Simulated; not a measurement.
# Formation energy and levels of the self-interstitial S_i (6-fold void) in MgSc2S4 (Fd-3m), part 2 of 2

Wanted: the transition levels of a self-interstitial in MgSc2S4 (Fd-3m), from a cell of 56 host atoms with 1 S put in.

Place-levels on PBEsol runs: charge-transition levels and formation energies with image-charge correction and potential alignment at the atomic sites.

So far. Step 3 (Levels against the band edges, PBEsol): Under PBEsol the gap is 1.46 eV, (+1/0) 0.03, (0/−1) 1.48 (outside the gap) (with band filling), (−1/−2) 2.23 (outside the gap) (with band filling) eV.

### 4. Effect of the sampling

The relaxations' own energies give the levels at their sampling, for comparison.

Input file levels.relax_mesh.yaml:

```yaml
host:
  run: host.relax.run
  levels_from: { run: edges.relax.run }
states: [qm2.relax.run, qm1_M1.relax.run, q0.relax.run, qp1_M1.relax.run, qm2_M2.relax.run]
chemical_potentials:
  S:
    energy: -884.879081
    dataset: "<sha256 of the dataset>"
```

On the command line:

```bash
dft place-levels levels.relax_mesh.yaml -- --threads 4 --pin off --max-ram 14131MiB
```

Numbers of over 12 decimals in the logs are rounded to 6 here.

What it wrote:

```text
(+1/0) 0.010 eV beneath the valence edge, in the valence band
[...]
formation energy of charge +1: +0.941 eV with the Fermi level at the valence edge
formation energy of charge 0: +0.931 eV with the Fermi level at the valence edge
formation energy of charge -1: +2.523 eV with the Fermi level at the valence edge
formation energy of charge -2: +4.652 eV with the Fermi level at the valence edge
  edges by pbesol of host.levels_from (edges.relax.run), its mesh sampled to repeats of 37.41 Å (the valence edge +0.132 eV and the conduction edge -0.382 eV from those of the host's own run), gap 1.464 eV; the host is sampled to repeats of 14.96 Å
[... the lines on each state left out ...]
```

It took 0.16 s on 4 threads of Arm Neoverse V2, shared host.

Levels between neighbouring charges, in eV above the valence top:

|  | gap (eV) | (+1/0) | (0/−1) | (−1/−2) |
| --- | --- | --- | --- | --- |
| one point at (¼, ¼, ¼) | 1.46 | -0.01 | 1.59 | 2.13 |
| a 2×2×2 shifted mesh | 1.46 | 0.03 | 1.48 | 2.23 |

Going from one point at (¼, ¼, ¼) to a 2×2×2 shifted mesh moves the levels that carry no band-filling term by up to 0.04 eV and formation energies against the elements by up to 0.07 eV; band-filling terms, which differ between samplings, are in these energies.

### 5. Levels against the band edges, LDA

LDA on the same structure is run to see how far the result rests on the functional, though not on the errors that semilocal functionals share; the sampling changes too, to one point at (¼, ¼, ¼), so differences hold both changes.

Input file qm2.lda/input.yaml:

```yaml
crystal:
  checkpoint: "../qm2.relax.run"
  host: checkpoint
total_charge: -2
basis:
  ecutwfc: 420
  xc_grid: 2
hamiltonian:
  xc: lda
kpoints:
  mp_grid: { grid: [1, 1, 1], shift: [0.25, 0.25, 0.25] }
scf:
  occupations: { method: fermi_dirac, width: 0.01 }
  max_iter: 100
output:
  forces: true
  eigenvalues: true
  charged_corrections:
    epsilon: 6.61
    static_epsilon: 15.67
    defect_position: [0.25, 0.25, 0.007651]
  eigenstates: { localisation: true }
  populations: true
  band_densities: [{ bands: [v1, v1] }, { bands: [c1, c1] }]
  write_density: true
  write_potential: true
  volumetric_format: npy
checkpoint:
  write: "../qm2.lda.run"
  compress: false
  write_wavefunctions: false
  write_every: 100000
```

It took 23 s on 4 threads; peak memory 1.9 GiB.

Input file levels.lda.yaml:

```yaml
host:
  run: host.lda.run
  levels_from: { run: edges.lda.run }
states: [qm2.lda.run, qm1_M1.lda.run, q0.lda.run, qp1_M1.lda.run, qm2_M2.lda.run]
geometry_from:
  qm2.lda.run: qm2.relax.run
  qm1_M1.lda.run: qm1_M1.relax.run
  q0.lda.run: q0.relax.run
  qp1_M1.lda.run: qp1_M1.relax.run
  qm2_M2.lda.run: qm2_M2.relax.run
  host.lda.run: host.relax.run
chemical_potentials:
  S:
    energy: -869.479588
    dataset: "<sha256 of the dataset>"
```

On the command line:

```bash
dft place-levels levels.lda.yaml -- --threads 4 --pin off --max-ram 14131MiB
```

What it wrote:

```text
(+1/0) 0.044 eV beneath the valence edge, in the valence band
[...]
formation energy of charge +1: +0.737 eV with the Fermi level at the valence edge
formation energy of charge 0: +0.692 eV with the Fermi level at the valence edge
formation energy of charge -1: +2.188 eV with the Fermi level at the valence edge
formation energy of charge -2: +4.334 eV with the Fermi level at the valence edge
  edges by lda of host.levels_from (edges.lda.run), its mesh sampled to repeats of 37.41 Å (the valence edge +0.135 eV and the conduction edge -0.388 eV from those of the host's own run), gap 1.364 eV; the host is sampled to repeats of 14.96 Å
[... the lines on each state left out ...]
```

It took 0.27 s on 4 threads.

Under LDA the gap is 1.36 eV, (+1/0) -0.04 (outside the gap), (0/−1) 1.50 (outside the gap) (with band filling), (−1/−2) 2.15 (outside the gap) (with band filling) eV.

### 6. A changed set-up

The levels are placed again with one choice changed, to see how much they rest on it.

levels.try0.yaml is levels.point.yaml with these lines changed:

```diff
-epsilon: 6.61
-static_epsilon: 15.67
+epsilon: 1.0001
+static_epsilon: 1.0001
```

On the command line:

```bash
dft place-levels levels.try0.yaml -- --threads 4 --pin off --max-ram 14131MiB
```

What it wrote:

```text
(+1/0) 0.124 eV beneath the valence edge (-1.108 eV without the band-filling correction), in the valence band
[...]
formation energy of charge +1: +1.128 eV with the Fermi level at the valence edge
formation energy of charge 0: +1.005 eV with the Fermi level at the valence edge
formation energy of charge -1: +2.480 eV with the Fermi level at the valence edge
formation energy of charge -2: +5.481 eV with the Fermi level at the valence edge
vertical -2 to 0: no energy, since no alignment is typed
vertical -1 to 0: no energy, since no alignment is typed
vertical +1 to 0: no energy, since no alignment is typed
vertical -2 to 0: no energy, since no alignment is typed
[...]
[... the lines on each state left out ...]
```

Wall time 0.5 s (4 threads of Arm Neoverse V2, shared host).

The change: no screening of the image charge.

Levels in eV above the valence top; the changed ones are not the defect's:

|  | gap (eV) | (+1/0) | (0/−1) | (−1/−2) |
| --- | --- | --- | --- | --- |
| changed | 1.46 | -0.12 | 1.48 | 3.00 |
| as set up | 1.46 | 0.03 | 1.48 | 2.23 |

The largest shift is 0.77 eV, band-filling terms included.

### 7. Side by side

Levels between neighbouring charges, in eV above each run's own valence top:

|  | gap (eV) | (+1/0) | (0/−1) | (−1/−2) | CPU time a state at this stage (restarts are quicker than cold starts) |
| --- | --- | --- | --- | --- | --- |
| PBEsol, 2×2×2 shifted mesh | 1.46 | 0.03 | 1.48 | 2.23 | 8.5 min |
| LDA on PBEsol structures, (¼, ¼, ¼) | 1.36 | -0.04 | 1.50 | 2.15 | 3 min |

### 8. What came out

* gap of the host: 1.46 eV (PBEsol)
* level (plus 1/0): 0.03 eV above the valence top
* level (0/minus 1): 1.48 eV above the valence top, past the conduction bottom (1.87 eV above the valence top without the band-filling term)
* level (minus 1/minus 2): 2.23 eV above the valence top, past the conduction bottom (1.84 eV above the valence top without the band-filling term)
* lowest of the charges placed, just above the valence top (0.02 eV): +1
* lowest of the charges placed, just below the conduction bottom (0.02 eV): 0
* lowest formation energy at mid-gap of the charges run, elemental references: 1.00 eV

In words: Of the charges placed (−2, −1, 0 and +1), the lowest changes at 0.03 eV (+1/0) above the valence top, in a gap of 1.46 eV. (+1/0) lies nearer to a band edge than the share of the finite-size correction in it (0.30 eV), and that correction holds for a localised charge alone. (+1/0) lies 0.03 eV from a band edge, less than the doubt on such levels. Charges above +1 were not placed, so these runs say nothing of levels that involve them. States placed: +1 at 1 μB; 0 at 0 μB; −1 at 1 μB; −2 at 0 μB and 2 μB. Other spin states or structures, where not listed, weren't placed. The program finds carriers beyond a band edge of the host and adds a band-filling term at charge −1 (-0.40 eV); steps to such a charge show no bound level, and a defect level inside a band would be read the same way. At charge −2, −1, 0 and +1 the atom put in ends up to 1.5 Å from its starting place, so the name tells the start alone and the levels can join different sites. Going from one point at (¼, ¼, ¼) to a 2×2×2 shifted mesh moves the levels that carry no band-filling term by up to 0.04 eV and formation energies against the elements by up to 0.07 eV; band-filling terms, which differ between samplings, are in these energies. Keep in mind: PBEsol makes the gap too small and tends to spread out bound carriers; force components of up to 0.10 eV/Å remain in a run at the final settings.

[Logs are printed without paths, hosts, clocks, repeated set-up lines and the standing remarks that a program may print on its own settings, such as how far it seeks lower states.]

[Hosts, paths, dates, database ids (printed as entryN), source tags and the programs' standing remarks are cut or masked in the printed files.]

[Where a table of states has a column of steps, it counts the stored structures, which are thinned; the runs took as many ionic steps or more.]

[A defect's name tells the site on which it was built; relaxed atoms can leave that site.]

[For some hosts the program warned that the k-mesh of the response run may be too coarse for force constants and the static dielectric constant; such warnings are not shown here.]
